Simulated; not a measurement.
# Se_C in MgAl2C2 (P-3m1): charge-transition levels and formation energies

Aim: at which Fermi levels does Se_C in MgAl2C2 (P-3m1) change its charge? The model is a cell of 90 host atoms with 1 C taken out and 1 Se put in.

Program: an electronic-structure code. Level of theory: place-levels on PBEsol runs: charge-transition levels and formation energies with image-charge correction and potential alignment at the atomic sites. Results are calculated unless marked as measured.

### Step 1. The starting structure

The cell holds 90 atoms: 18 Mg, 36 Al, 35 C and 1 Se. Its edges and angles: a = 10.127 Å, b = 10.127 Å, c = 11.549 Å, α = 90.0°, β = 90.0°, γ = 120.0°. It derives from MgAl2C2 (space group P-3m1). Nearest the centre at fractional (0.556, 0.444, 0.365): Se45 at 0.00 Å, Al33 at 2.00 Å, Al73 at 2.00 Å, Al43 at 2.00 Å, Al42 at 2.20 Å, Mg76 at 2.49 Å, Mg46 at 2.49 Å, Mg86 at 2.49 Å.

Known beforehand: the electronic dielectric constant, (7.69, 7.69, 8.95), and the static one, (16.28, 16.28, 31.77), computed on the host (DFPT, PBEsol).

The cell's shortest repeat is 10.1 Å.

### Step 2. Charge states

A transition level is the Fermi level at which two charge states cost the same, so each charge needs its own total energy, at its own relaxed structure.

Each atom starts 0.08 Å or so off its site in a random direction: a symmetric start keeps its symmetry, and would miss off-centre moves and Jahn–Teller distortions. Forces are taken at one point at (¼, ¼, ¼). The cell holds 1 electron fewer than the neutral one, with a uniform background that keeps it neutral on the whole. The electron count is odd, so at least one spin is unpaired; this run locks the moment at 1 μB.

One of the inputs; charge, spin and start change from state to state.

The input, qp1_M1.relax/input.yaml:

```yaml
crystal:
  lattice:
    - [10.1268094, 0.0, 0.0]
    - [-5.0634047, 8.7700742, 0.0]
    - [0.0, 0.0, 11.54914966]
  atoms:
    - { symbol: Mg, position: [0.0, 0.0, 0.0] }
    - { symbol: Al, position: [0.22222222, 0.11111111, 0.17500095] }
[... 2 atom lines left out ...]
    - { symbol: C, position: [0.22222222, 0.11111111, 0.36534041] }
[... 9 atom lines left out ...]
    - { symbol: C, position: [0.22222222, 0.44444444, 0.36534041] }
[... 17 atom lines left out ...]
    - { symbol: Al, position: [0.44444444, 0.22222222, 0.32499905] }
    - { symbol: C, position: [0.44444444, 0.22222222, 0.13465959] }
    - { symbol: C, position: [0.55555556, 0.11111111, 0.36534041] }
[... 3 atom lines left out ...]
    - { symbol: C, position: [0.44444444, 0.22222222, 0.63465959] }
[... 2 atom lines left out ...]
    - { symbol: Al, position: [0.55555556, 0.44444444, 0.17500095] }
    - { symbol: Al, position: [0.44444444, 0.55555556, 0.32499905] }
    - { symbol: C, position: [0.44444444, 0.55555556, 0.13465959] }
    - { symbol: Se, position: [0.55555556, 0.44444444, 0.36534041] }
    - { symbol: Mg, position: [0.33333333, 0.33333333, 0.5] }
    - { symbol: Al, position: [0.55555556, 0.44444444, 0.67500095] }
[... 7 atom lines left out ...]
    - { symbol: C, position: [0.55555556, 0.77777778, 0.36534041] }
[... 17 atom lines left out ...]
    - { symbol: Al, position: [0.77777778, 0.55555556, 0.32499905] }
    - { symbol: C, position: [0.77777778, 0.55555556, 0.13465959] }
    - { symbol: C, position: [0.88888889, 0.44444444, 0.36534041] }
    - { symbol: Mg, position: [0.66666667, 0.33333333, 0.5] }
[... 2 atom lines left out ...]
    - { symbol: C, position: [0.77777778, 0.55555556, 0.63465959] }
[... 5 atom lines left out ...]
    - { symbol: C, position: [0.88888889, 0.77777778, 0.36534041] }
    - { symbol: Mg, position: [0.66666667, 0.66666667, 0.5] }
[... 3 atom lines left out ...]
    - { symbol: C, position: [0.88888889, 0.77777778, 0.86534041] }
  host:
    repeats: [3, 3, 2]
    atoms:
      - { symbol: Mg, position: [0.0, 0.0, 0.0] }
      - { symbol: Al, position: [0.66666667, 0.33333333, 0.35000189] }
      - { symbol: Al, position: [0.33333333, 0.66666667, 0.64999811] }
      - { symbol: C, position: [0.33333333, 0.66666667, 0.26931918] }
      - { symbol: C, position: [0.66666667, 0.33333333, 0.73068082] }
total_charge: 1
basis:
  ecutwfc: 420
  xc_grid: 2
hamiltonian:
  xc: pbesol
kpoints:
  mp_grid: { grid: [1, 1, 1], shift: [0.25, 0.25, 0.25] }
magnetization:
  spin_polarized: true
  initial_magnetization: 1
  spin_locking: { lock_magnetization: hard }
scf:
  occupations: { method: fixed }
  max_iter: 60
output:
  forces: true
  charged_corrections:
    epsilon: [7.69, 7.69, 8.95]
    static_epsilon: [16.28, 16.28, 31.77]
    defect_position: [0.555556, 0.444444, 0.36496]
relax:
  f_tol: 0.02
  max_steps: 80
  random_displacement: { amplitude: 0.08, seed: 9561 }
checkpoint:
  write: "../qp1_M1.relax.run"
  compress: false
  write_wavefunctions: true
  write_every: 100000
```

Run with:

```
dft run input.yaml --threads 4 --pin off --max-ram 6594MiB --backend cpu --events-out ev --progress --plain --runs-dir out
```

The run of this state that the levels use, under PBEsol:

The input, qp1_M1.point/input.yaml:

```yaml
crystal:
  checkpoint: "../qp1_M1.relax.run"
  host: checkpoint
total_charge: 1
basis:
  ecutwfc: 420
  xc_grid: 2
hamiltonian:
  xc: pbesol
kpoints:
  mp_grid: { grid: [1, 1, 1], shift: [0.25, 0.25, 0.25] }
magnetization:
  spin_polarized: true
  initial_magnetization: 1
  spin_locking: { lock_magnetization: hard }
scf:
  occupations: { method: fixed }
  max_iter: 60
output:
  forces: true
  eigenvalues: true
  charged_corrections:
    epsilon: [7.69, 7.69, 8.95]
    static_epsilon: [16.28, 16.28, 31.77]
    defect_position: [0.555556, 0.444444, 0.36496]
  eigenstates: { localisation: true }
  populations: true
  efg: {}
checkpoint:
  read: "../qp1_M1.relax.run"
  write: "../qp1_M1.point.run"
  compress: false
  write_wavefunctions: false
  write_every: 100000
```

Relaxations under PBEsol at one point at (¼, ¼, ¼); times on 4 threads of Arm Neoverse V2, shared host:

```csv
charge,moment (μB),occupations,outcome,steps,largest displacement against the far atoms (Å),time
0,0,fixed,converged,8,0.33,1.7 min
+1,1,fixed,converged,8,0.32,3.5 min
+2,0,fixed,converged,9,0.30,1.8 min
```

Single points under PBEsol at one point at (¼, ¼, ¼); times on 4 threads of Arm Neoverse V2, shared host:

```
charge  moment (μB)  occupations    outcome  time
     0            0        fixed  converged  15 s
    +1            1        fixed  converged  36 s
    +2            0        fixed  converged  16 s
```

Distances (Å) from Se45 to the nearest atoms after relaxation with PBEsol:

```csv
charge,moment (μB),1.,2.,3.,4.,5.,6.
0,0,Al 2.39,Al 2.41,Al 2.41,Mg 2.58,Mg 2.59,Mg 2.60
+1,1,Al 2.38,Al 2.40,Al 2.40,Mg 2.59,Mg 2.59,Mg 2.59
+2,0,Al 2.38,Al 2.38,Al 2.38,Mg 2.59,Mg 2.59,Mg 2.59
```

### Step 3. Levels against the band edges, PBEsol

A charged cell interacts with its images and the background, and its potential has another zero than the host's. place-levels removes the first by a point-charge model, screened by the static dielectric constant since the ions have relaxed around the charge, and the second by comparing potentials at atoms far from the defect.

The host is a run of the defect-free crystal in the same cutoffs, grids and k-points, so that basis and sampling errors cancel in part in the differences. The host is run in a cell of 5 atoms on a matching mesh. Its band edges are searched through the zone by a band path, so the gap is smaller than, or equal to, that on the mesh. Chemical potentials are energies per atom of C (diamond) and Se (trigonal (grey) selenium), run with the same functional and cutoff. Carbon is taken as diamond, which semilocal functionals can put about 0.1 eV an atom over graphite.

The input, levels.point.yaml:

```yaml
host:
  run: host.point.run
states: [q0.point.run, qp1_M1.point.run, qp2.point.run]
geometry_from:
  q0.point.run: q0.relax.run
  qp1_M1.point.run: qp1_M1.relax.run
  qp2.point.run: qp2.relax.run
  host.point.run: host.relax.run
chemical_potentials:
  C:
    energy: -246.667945
    dataset: <sha256 of the dataset>
  Se:
    energy: -5424.207155
    dataset: <sha256 of the dataset>
```

Run with:

```
dft place-levels levels.point.yaml -- --threads 4 --pin off --max-ram 6594MiB
```

Numbers of over 12 decimals in the logs are rounded to 6 here.

Log:

```text
[... repeated set-up lines and file paths are left out, and long positions are rounded to six places ...]
(+2/+1) 1.544 eV above the valence edge, 0.122 eV under the conduction edge
(+1/0) 1.705 eV above the valence edge (+1.746 eV without the band-filling correction), in the conduction band
formation energy of charge +2: -0.485 eV with the Fermi level at the valence edge
formation energy of charge +1: +1.059 eV with the Fermi level at the valence edge
formation energy of charge 0: +2.764 eV with the Fermi level at the valence edge
  edges by pbesol, gap 1.667 eV; the host is sampled to repeats of 15.36 Å
  the defect's cells are sampled to repeats of 15.36 Å, like sampling
  charge +2: -67385.7668 eV with its correction of +0.832 eV, at epsilon [16.28, 16.28, 31.77], aligned at sites: +0.2163 eV, mean over 42 atomic sites at or beyond 5.06 Å from the host's site at [0.5552, 0.4448, 0.3658] by the defect at [0.5556, 0.4444, [...]
  charge +1: -67375.6197 eV with its correction of +0.329 eV, at epsilon [16.28, 16.28, 31.77], aligned at sites: +0.2290 eV, mean over 42 atomic sites at or beyond 5.06 Å from the host's site at [0.5552, 0.4448, 0.3658] by the defect at [0.5556, 0.4444, [...]
  charge 0: +0.000 eV for its dipole among its images, +0.000 omitted
  of states[2] (qp2.point.run): how wide its charge is, is not read beside other atoms or cores, and a band state would take no correction. [...]
  of states[1] (qp1_M1.point.run): how wide its charge is, is not read beside other atoms or cores, and a band state would take no correction. [...]
  of states[0] (q0.point.run): a band-filling correction moves a carrier to the host's band edge, which changes its energy by -0.041 eV; its displacements don't fall off away from the defect: farther atoms stand 0.026 Å off the host's places. [...]
```

It took 0.2 s on 4 threads of Arm Neoverse V2, shared host.

Levels between the charges placed, in eV above the valence top:

```
        gap (eV)  (+2/+1)  (+1/0)
PBEsol      1.67     1.54    1.70
```

Corrections by state:

```csv
charge,moment (μB),image terms and alignment (eV),band filling (eV),ε used,"over the lowest of its charge, as the program ranks them, band filling apart (eV)"
+2,0.0,0.832,-,"principal values (16.28, 16.28, 31.77)",0.000
+1,1.0,0.329,-,"principal values (16.28, 16.28, 31.77)",0.000
0,0.0,0.000,-0.041,-,0.000
```

From the program's caveats on the states, each cut to its opening words:

- charge +2, +1 (1 μB): how wide its charge is, is not read beside other atoms or cores, and a band state would take no correction
- charge +2: its displacements don't fall off away from the defect: farther atoms stand 0.037 Å off the host's places
- charge +1 (1 μB): its displacements don't fall off away from the defect: farther atoms stand 0.029 Å off the host's places
- charge 0: a band-filling correction moves a carrier to the host's band edge, which changes its energy by -0.041 eV
- charge 0: its displacements don't fall off away from the defect: farther atoms stand 0.026 Å off the host's places

Chemical potentials of the elements' reference phases, run alike. Formation energy by charge state (elemental references; gap 1.67 eV):

| charge | at valence top (eV) | at conduction bottom (eV) | correction included (eV) |
| --- | --- | --- | --- |
| +2 | -0.49 | 2.85 | 0.83 |
| +1 | 1.06 | 2.73 | 0.33 |
| 0 | 2.76 | 2.76 | -0.04 |

```json
{"Fermi level (eV)": "0.00", "lowest formation energy (eV)": "-0.49"}
{"Fermi level (eV)": "0.15", "lowest formation energy (eV)": "-0.18"}
{"Fermi level (eV)": "0.30", "lowest formation energy (eV)": "0.12"}
{"Fermi level (eV)": "0.45", "lowest formation energy (eV)": "0.42"}
{"Fermi level (eV)": "0.61", "lowest formation energy (eV)": "0.73"}
{"Fermi level (eV)": "0.76", "lowest formation energy (eV)": "1.03"}
{"Fermi level (eV)": "0.91", "lowest formation energy (eV)": "1.33"}
{"Fermi level (eV)": "1.06", "lowest formation energy (eV)": "1.64"}
{"Fermi level (eV)": "1.21", "lowest formation energy (eV)": "1.94"}
{"Fermi level (eV)": "1.36", "lowest formation energy (eV)": "2.24"}
{"Fermi level (eV)": "1.52", "lowest formation energy (eV)": "2.55"}
{"Fermi level (eV)": "1.67", "lowest formation energy (eV)": "2.73"}
```

Transition levels lie at 1.54 eV (+2/+1) above the valence top. The formation energy turns negative for some Fermi levels (elemental references), which would push the Fermi level away from there.

### Step 4. What a wrong or other choice does

The levels are placed again with one choice changed, to see how much they rest on it.

levels.try0.yaml is levels.point.yaml with these lines changed:

```diff
+epsilon: 500.0
+static_epsilon: 500.0
```

Run with:

```
dft place-levels levels.try0.yaml -- --threads 4 --pin off --max-ram 6594MiB
```

Log:

```text
(+2/+1) 1.705 eV above the valence edge (+1.734 eV without the band-filling correction), in the conduction band; not on the lower envelope
[...]
formation energy of charge +2: -0.738 eV with the Fermi level at the valence edge
formation energy of charge +1: +0.967 eV with the Fermi level at the valence edge
formation energy of charge 0: +2.645 eV with the Fermi level at the valence edge
  edges by pbesol, gap 1.667 eV; the host is sampled to repeats of 15.36 Å
[... the lines on each state left out ...]
```

Run time: 0.19 s. Hardware: 4 threads of Arm Neoverse V2, shared host.

The change: a very large dielectric constant, which removes the point-charge term and changes the alignment.

Levels in eV above the valence top; the changed ones are not the defect's:

```csv
,gap (eV),(+2/+1),(+1/0)
changed,1.67,1.71,1.68
as set up,1.67,1.54,1.70
```

The largest shift is 0.16 eV, band-filling terms included.

### Step 5. Summary of results

| Quantity | Value |
| --- | --- |
| gap of the host | 1.67 eV (PBEsol) |
| level (plus 2/plus 1) | 1.54 eV above the valence top |
| level (plus 1/0) | 1.70 eV above the valence top, past the conduction bottom (1.75 eV above the valence top without the band-filling term) |
| lowest of the charges placed, just above the valence top (0.02 eV) | +2 |
| lowest of the charges placed, just below the conduction bottom (0.02 eV) | +1 |
| lowest formation energy at mid-gap of the charges run, elemental references | 1.18 eV |

**Reading.** Of the charges placed (0, +1 and +2), the lowest changes at 1.54 eV (+2/+1) above the valence top, in a gap of 1.67 eV. (+2/+1) lies nearer to a band edge than the share of the finite-size correction in it (0.50 eV), and that correction holds for a localised charge alone. (+2/+1) lies 0.12 eV from a band edge, less than the doubt on such levels. Charges above +2 and below 0 were not placed, so these runs say nothing of levels that involve them. States placed: +2 at 0 μB; +1 at 1 μB; 0 at 0 μB. Other spin states or structures, where not listed, weren't placed. The program finds carriers beyond a band edge of the host and adds a band-filling term at charge 0 (-0.04 eV); steps to such a charge show no bound level, and a defect level inside a band would be read the same way. Se is taken at its element; compounds, which aren't counted here, bound the chemical potentials and would shift these formation energies. Keep in mind: one k-point off the zone centre stands for the whole zone; PBEsol makes the gap too small and tends to spread out bound carriers.

[Logs are printed without paths, hosts, clocks, repeated set-up lines and the standing remarks that a program may print on its own settings, such as how far it seeks lower states.]

[Hosts, paths, dates, database ids (printed as entryN), source tags and the programs' standing remarks are cut or masked in the printed files.]

[Where a table of states has a column of steps, it counts the stored structures, which are thinned; the runs took as many ionic steps or more.]

[A defect's name tells the site on which it was built; relaxed atoms can leave that site.]

[For some hosts the program warned that the k-mesh of the response run may be too coarse for force constants and the static dielectric constant; such warnings are not shown here.]
